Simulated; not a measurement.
# How many bands does the GW gap of HfSiO4 (Hafnon) need?, part 2 of 2

Wanted: a G0W0 gap for HfSiO4 (Hafnon) that is converged in bands and cutoff, or an estimate of the limit.

G0W0 on PBE, plane waves, PAW; PAW set soft_1. Known limits of the many-body steps: not at the basis limit; no spin-orbit coupling; coarse k mesh.

So far. Step 4 (706 empty bands, screening to 180 eV): Against the run with 4×4×4 mesh, 328 empty bands, screening to 108 eV, PAW set soft_1 files, the gap moves by +0.08 eV.

## Step 5: Changing the k mesh: 2×2×2 mesh, 328 empty bands, screening to 108 eV, PAW set soft_1 files

A second mesh at equal bands and cutoff isolates the sampling error. Bands and cutoff differ from the step before, so it is read against an earlier run that matches them.

File input.yaml:

```yaml
crystal:
  lattice:
    - [-3.28625, 3.28625, 2.9816]
    - [3.28625, -3.28625, 2.9816]
    - [3.28625, 3.28625, -2.9816]
  atoms:
    - { symbol: Hf, position: [0.75, 0.25, 0.5] }
    - { symbol: Hf, position: [0.0, 0.0, 0.0] }
    - { symbol: Si, position: [0.25, 0.75, 0.5] }
    - { symbol: Si, position: [0.5, 0.5, 0.0] }
    - { symbol: O, position: [0.1353, 0.3198, 0.8155] }
    - { symbol: O, position: [0.0698, 0.7543, 0.6845] }
    - { symbol: O, position: [0.5043, 0.3198, 0.1845] }
    - { symbol: O, position: [0.0698, 0.3853, 0.3155] }
    - { symbol: O, position: [0.6147, 0.9302, 0.6845] }
    - { symbol: O, position: [0.6802, 0.8647, 0.1845] }
    - { symbol: O, position: [0.2457, 0.9302, 0.3155] }
    - { symbol: O, position: [0.6802, 0.4957, 0.8155] }
kpoints:
  mp_grid: { grid: [2, 2, 2] }
hamiltonian:
  xc: pbe
  pseudopotentials: { kind: paw, paw: { folder: soft_1 } }
scf:
  occupations: { method: fixed }
gw:
  n_empty_bands: 328
  ecut_chi: 108
  qp_bands: [v4, c4]
  qp_kpoints: band_edges
  screening: { model: contour_deformation }
```

The run is started by

```sh
dft run input.yaml --threads 4 --pin off --max-ram 138240MiB --backend cuda --events-out ev --progress --plain --runs-dir out --devices 1 --max-vram 26GiB
```

Numbers of over 12 decimals in the logs are rounded to 6 here.

Log:

```text
GPUs: using 1 of 1 available (devices: 1).
[...]
GPU FFT provider: cuFFT
GPU libraries: cuBLAS 13.8.2, cuFFT 12.4.0, cuSOLVER 12.3.4
Crystal: 12 atoms, lattice volume = 128.798 Å³
Basis set: ecut = 420 eV, 2513 PW (Γ)
Bands: 66, of which v1, the nominal top of the filled ones, is band 54 counted from 1 (53 counted from 0)
Symmetry: 16 space group operations
[...]
k-points: 4 of 8
[...]
0    58     15.7415   -12.5503    -4.8638   -18.6888  0.8188    17.0313    17.0161  root
[...]
3    55     15.7485   -13.1249    -4.7253   -19.1597  0.8059    17.0759    17.0579  root
     3    56     15.7485   -13.1249    -4.7253   -19.1597  0.8059    17.0759    17.0579  root
     3    57     16.1386   -12.3192    -4.6897   -18.3144  0.8241    17.4587    17.4441  root
     3    58     16.1386   -12.3192    -4.6897   -18.3144  0.8241    17.4587    17.4441  root
[key lines of the parts left out:]
SCF converged after 10 iterations
Free energy (F): -37273.338207 eV
Fermi energy:    9.447981 eV
```

Elapsed: 10 s, on 1 × NVIDIA H100 80GB HBM3 (shared by 3 runs) with 4 threads of AMD EPYC 7R13 (Zen 3), shared host; peak memory 1.2 GiB.

This step gave:

* bands summed: 382
* RPA ε∞ on this mesh (eigenvalues): 3.759, 3.759, 3.977
* plane waves in the screening matrix: 345
* G0W0 gap on the mesh: 7.467 eV
* k of the valence top: 0, 0, 0
* k of the conduction bottom: 0, 0, -0.5
* starting gap on the mesh: 5.466 eV
* least direct G0W0 gap on the computed points: 7.961 eV

Against the run with 4×4×4 mesh, 328 empty bands, screening to 108 eV, PAW set soft_1 files, the gap moves by −0.005 eV.

## Step 6: Changing the frequency model: 4×4×4 mesh, 328 empty bands, screening to 108 eV, plasmon pole, PAW set soft_1 files

A plasmon pole stands in for the full frequency dependence of the screening; this run shows what that costs in accuracy.

Changes to input.yaml since step 5:

```diff
@@ -19,3 +19,3 @@
 kpoints:
-  mp_grid: { grid: [2, 2, 2] }
+  mp_grid: { grid: [4, 4, 4] }
 hamiltonian:
@@ -30,2 +30,2 @@
   qp_kpoints: band_edges
-  screening: { model: contour_deformation }
+  screening: { model: godby_needs }
```

Log:

```text
GPUs: using 1 of 1 available (devices: 1).
[...]
GPU FFT provider: cuFFT
GPU libraries: cuBLAS 13.8.2, cuFFT 12.4.0, cuSOLVER 12.3.4
Crystal: 12 atoms, lattice volume = 128.798 Å³
Basis set: ecut = 420 eV, 2513 PW (Γ)
Bands: 66, of which v1, the nominal top of the filled ones, is band 54 counted from 1 (53 counted from 0)
Symmetry: 16 space group operations
[...]
k-points: 13 of 64
[...]
0    58     15.7424   -12.6111    -4.7567   -18.6868  0.8445    17.0682    17.0613  root
[...]
11    55     15.3171   -11.9958    -4.5840   -17.8378  0.8417    16.5819    16.5751  root
    11    56     15.3171   -11.9958    -4.5840   -17.8378  0.8417    16.5819    16.5751  root
    11    57     16.1319   -12.3724    -4.8380   -18.5535  0.8440    17.4830    17.4750  root
    11    58     16.1319   -12.3724    -4.8380   -18.5535  0.8440    17.4830    17.4750  root
[key lines of the parts left out:]
SCF converged after 10 iterations
Free energy (F): -37273.374948 eV
Fermi energy:    9.442400 eV
```

The job ended after 33 s (1 × NVIDIA H100 80GB HBM3 (shared by 3 runs) with 4 threads; peak memory 2.5 GiB).

This step gave:

| Quantity | Value |
| --- | --- |
| bands summed | 382 |
| plasmon-pole fit frequency | 34.00 eV |
| RPA ε∞ on this mesh (eigenvalues) | 3.697, 3.697, 3.904 |
| plane waves in the screening matrix | 345 |
| G0W0 gap on the mesh | 7.498 eV |
| k of the valence top | 0, 0, 0 |
| k of the conduction bottom | 0, 0, -0.5 |
| starting gap on the mesh | 5.472 eV |
| least direct G0W0 gap on the computed points | 8.004 eV |

Against the run with 4×4×4 mesh, 328 empty bands, screening to 108 eV, PAW set soft_1 files, the gap moves by +0.03 eV.

## Step 7: Changing the files: 4×4×4 mesh, 328 empty bands, screening to 108 eV, hard PAW files

Other atomic data (hard PAW) test the pseudisation: the cutoff goes from 420 to 930 eV, with the same valence electrons.

This step: G0W0 on PBE, plane waves, PAW.

Changes to input.yaml since step 6:

```diff
@@ -22,3 +22,3 @@
   xc: pbe
-  pseudopotentials: { kind: paw, paw: { folder: soft_1 } }
+  pseudopotentials: { kind: paw, source: dft }
 scf:
@@ -30,2 +30,2 @@
   qp_kpoints: band_edges
-  screening: { model: godby_needs }
+  screening: { model: contour_deformation }
```

Log:

```text
GPUs: using 1 of 1 available (devices: 1).
[...]
GPU FFT provider: cuFFT
GPU libraries: cuBLAS 13.8.2, cuFFT 12.4.0, cuSOLVER 12.3.4
Crystal: 12 atoms, lattice volume = 128.798 Å³
Basis set: ecut = 930 eV, 8275 PW (Γ)
Bands: 66, of which v1, the nominal top of the filled ones, is band 54 counted from 1 (53 counted from 0)
Symmetry: 16 space group operations
[...]
k-points: 13 of 64
[...]
0    58     15.8422   -12.6105    -4.8179   -18.6846  0.8202    17.1127    17.0984  root
[...]
11    55     15.4141   -11.9763    -4.6573   -17.8242  0.8159    16.6179    16.6046  root
    11    56     15.4141   -11.9763    -4.6573   -17.8242  0.8159    16.6179    16.6046  root
    11    57     16.2328   -12.3525    -4.9080   -18.5363  0.8184    17.5240    17.5085  root
    11    58     16.2328   -12.3525    -4.9080   -18.5363  0.8184    17.5240    17.5085  root
[key lines of the parts left out:]
SCF converged after 10 iterations
Free energy (F): -37303.804698 eV
Fermi energy:    9.543186 eV
```

The job ended after 50 s (1 × NVIDIA H100 80GB HBM3 (shared by 3 runs) with 4 threads; peak memory 2.3 GiB; 73 s of CPU time).

This step gave:

| Quantity | Value |
| --- | --- |
| bands summed | 382 |
| RPA ε∞ on this mesh (eigenvalues) | 3.697, 3.697, 3.903 |
| plane waves in the screening matrix | 345 |
| G0W0 gap on the mesh | 7.468 eV |
| k of the valence top | 0, 0, 0 |
| k of the conduction bottom | 0, 0, -0.5 |
| starting gap on the mesh | 5.466 eV |
| least direct G0W0 gap on the computed points | 7.957 eV |

Against the run with 4×4×4 mesh, 328 empty bands, screening to 108 eV, PAW set soft_1 files, the gap moves by −0.004 eV.

## Step 8: Convergence and cost

Times are wall times on 1 × NVIDIA H100 80GB HBM3 (shared by 3 runs) with 4 threads of AMD EPYC 7R13 (Zen 3), shared host, good to a factor of about two.

| mesh | files | frequency | bands summed | cutoff (eV) | start (eV) | G0W0 (eV) | time | host memory (GiB) |
| --- | --- | --- | --- | --- | --- | --- | --- | --- |
| 4×4×4 | PAW set soft_1 | contour deformation | 170 | 54 | 5.472 | 7.614 | 14 s | 1.2 |
| 4×4×4 | PAW set soft_1 | contour deformation | 382 | 108 | 5.472 | 7.472 | 27 s | 1.6 |
| 4×4×4 | PAW set soft_1 | contour deformation | 760 | 180 | 5.472 | 7.555 | 50 s | 2.7 |
| 2×2×2 | PAW set soft_1 | contour deformation | 382 | 108 | 5.466 | 7.467 | 10 s | 1.2 |
| 4×4×4 | PAW set soft_1 | plasmon pole | 382 | 108 | 5.472 | 7.498 | 33 s | 2.5 |
| 4×4×4 | hard PAW | contour deformation | 382 | 108 | 5.466 | 7.468 | 50 s | 2.3 |

The parts of the quasiparticle energy at the two band edges (eV; QP = start + Σx + Σc − Vxc):

| run | edge | start | Σx | Σc | Vxc | Z | QP |
| --- | --- | --- | --- | --- | --- | --- | --- |
| 170 bands | valence top | 9.44 | -26.62 | 5.02 | -20.95 | 0.79 | 8.79 |
| 170 bands | conduction bottom | 14.91 | -10.98 | -4.27 | -16.75 | 0.83 | 16.41 |
| 382 bands | valence top | 9.44 | -26.62 | 4.78 | -20.95 | 0.78 | 8.56 |
| 382 bands | conduction bottom | 14.91 | -10.98 | -4.65 | -16.75 | 0.82 | 16.03 |
| 760 bands | valence top | 9.44 | -26.62 | 4.54 | -20.95 | 0.77 | 8.31 |
| 760 bands | conduction bottom | 14.91 | -10.98 | -4.81 | -16.75 | 0.82 | 15.87 |

## Step 9: Results

| Quantity | Value |
| --- | --- |
| 170 bands, 54 eV | 7.614 eV |
| 382 bands, 108 eV | 7.472 eV |
| 760 bands, 180 eV | 7.555 eV |
| mesh and start | 4×4×4, PBE |

What this shows: From 170 to 760 bands the gap moves by −0.06 eV while the time grows 3.5-fold. Σc changes by −0.48 eV at the valence top and −0.54 eV at the conduction bottom, so the levels themselves move more than the gap between them. The gap turns back along the series, so no limit is drawn from it. On the 2×2×2 mesh in place of 4×4×4 the gap differs by −0.01 eV, of which −0.01 eV is already in the start. The plasmon-pole model gives +0.03 eV against contour deformation, 1 % of the correction, and saved no time in this program. Hard PAW files move the gap by −0.004 eV at equal bands and cutoff, −0.01 eV of it in the start. The many-body steps are scalar-relativistic: spin-orbit coupling is not in them.

[Paths, hosts, dates, memory and timing lines, banners, echoed tables and standing remarks are left out of the program output.]

[Logs are printed without paths, hosts, clocks, repeated set-up lines and the standing remarks that a program may print on its own settings, such as how far it seeks lower states.]

[Runs of the session that timed out or met a known fault of the program may be left out.]

[Cells called generated may have been cut or substituted from an entry of the Crystallography Open Database or the Materials Project.]

[Hosts, paths, dates, database ids (printed as entryN), source tags and the programs' standing remarks are cut or masked in the printed files.]
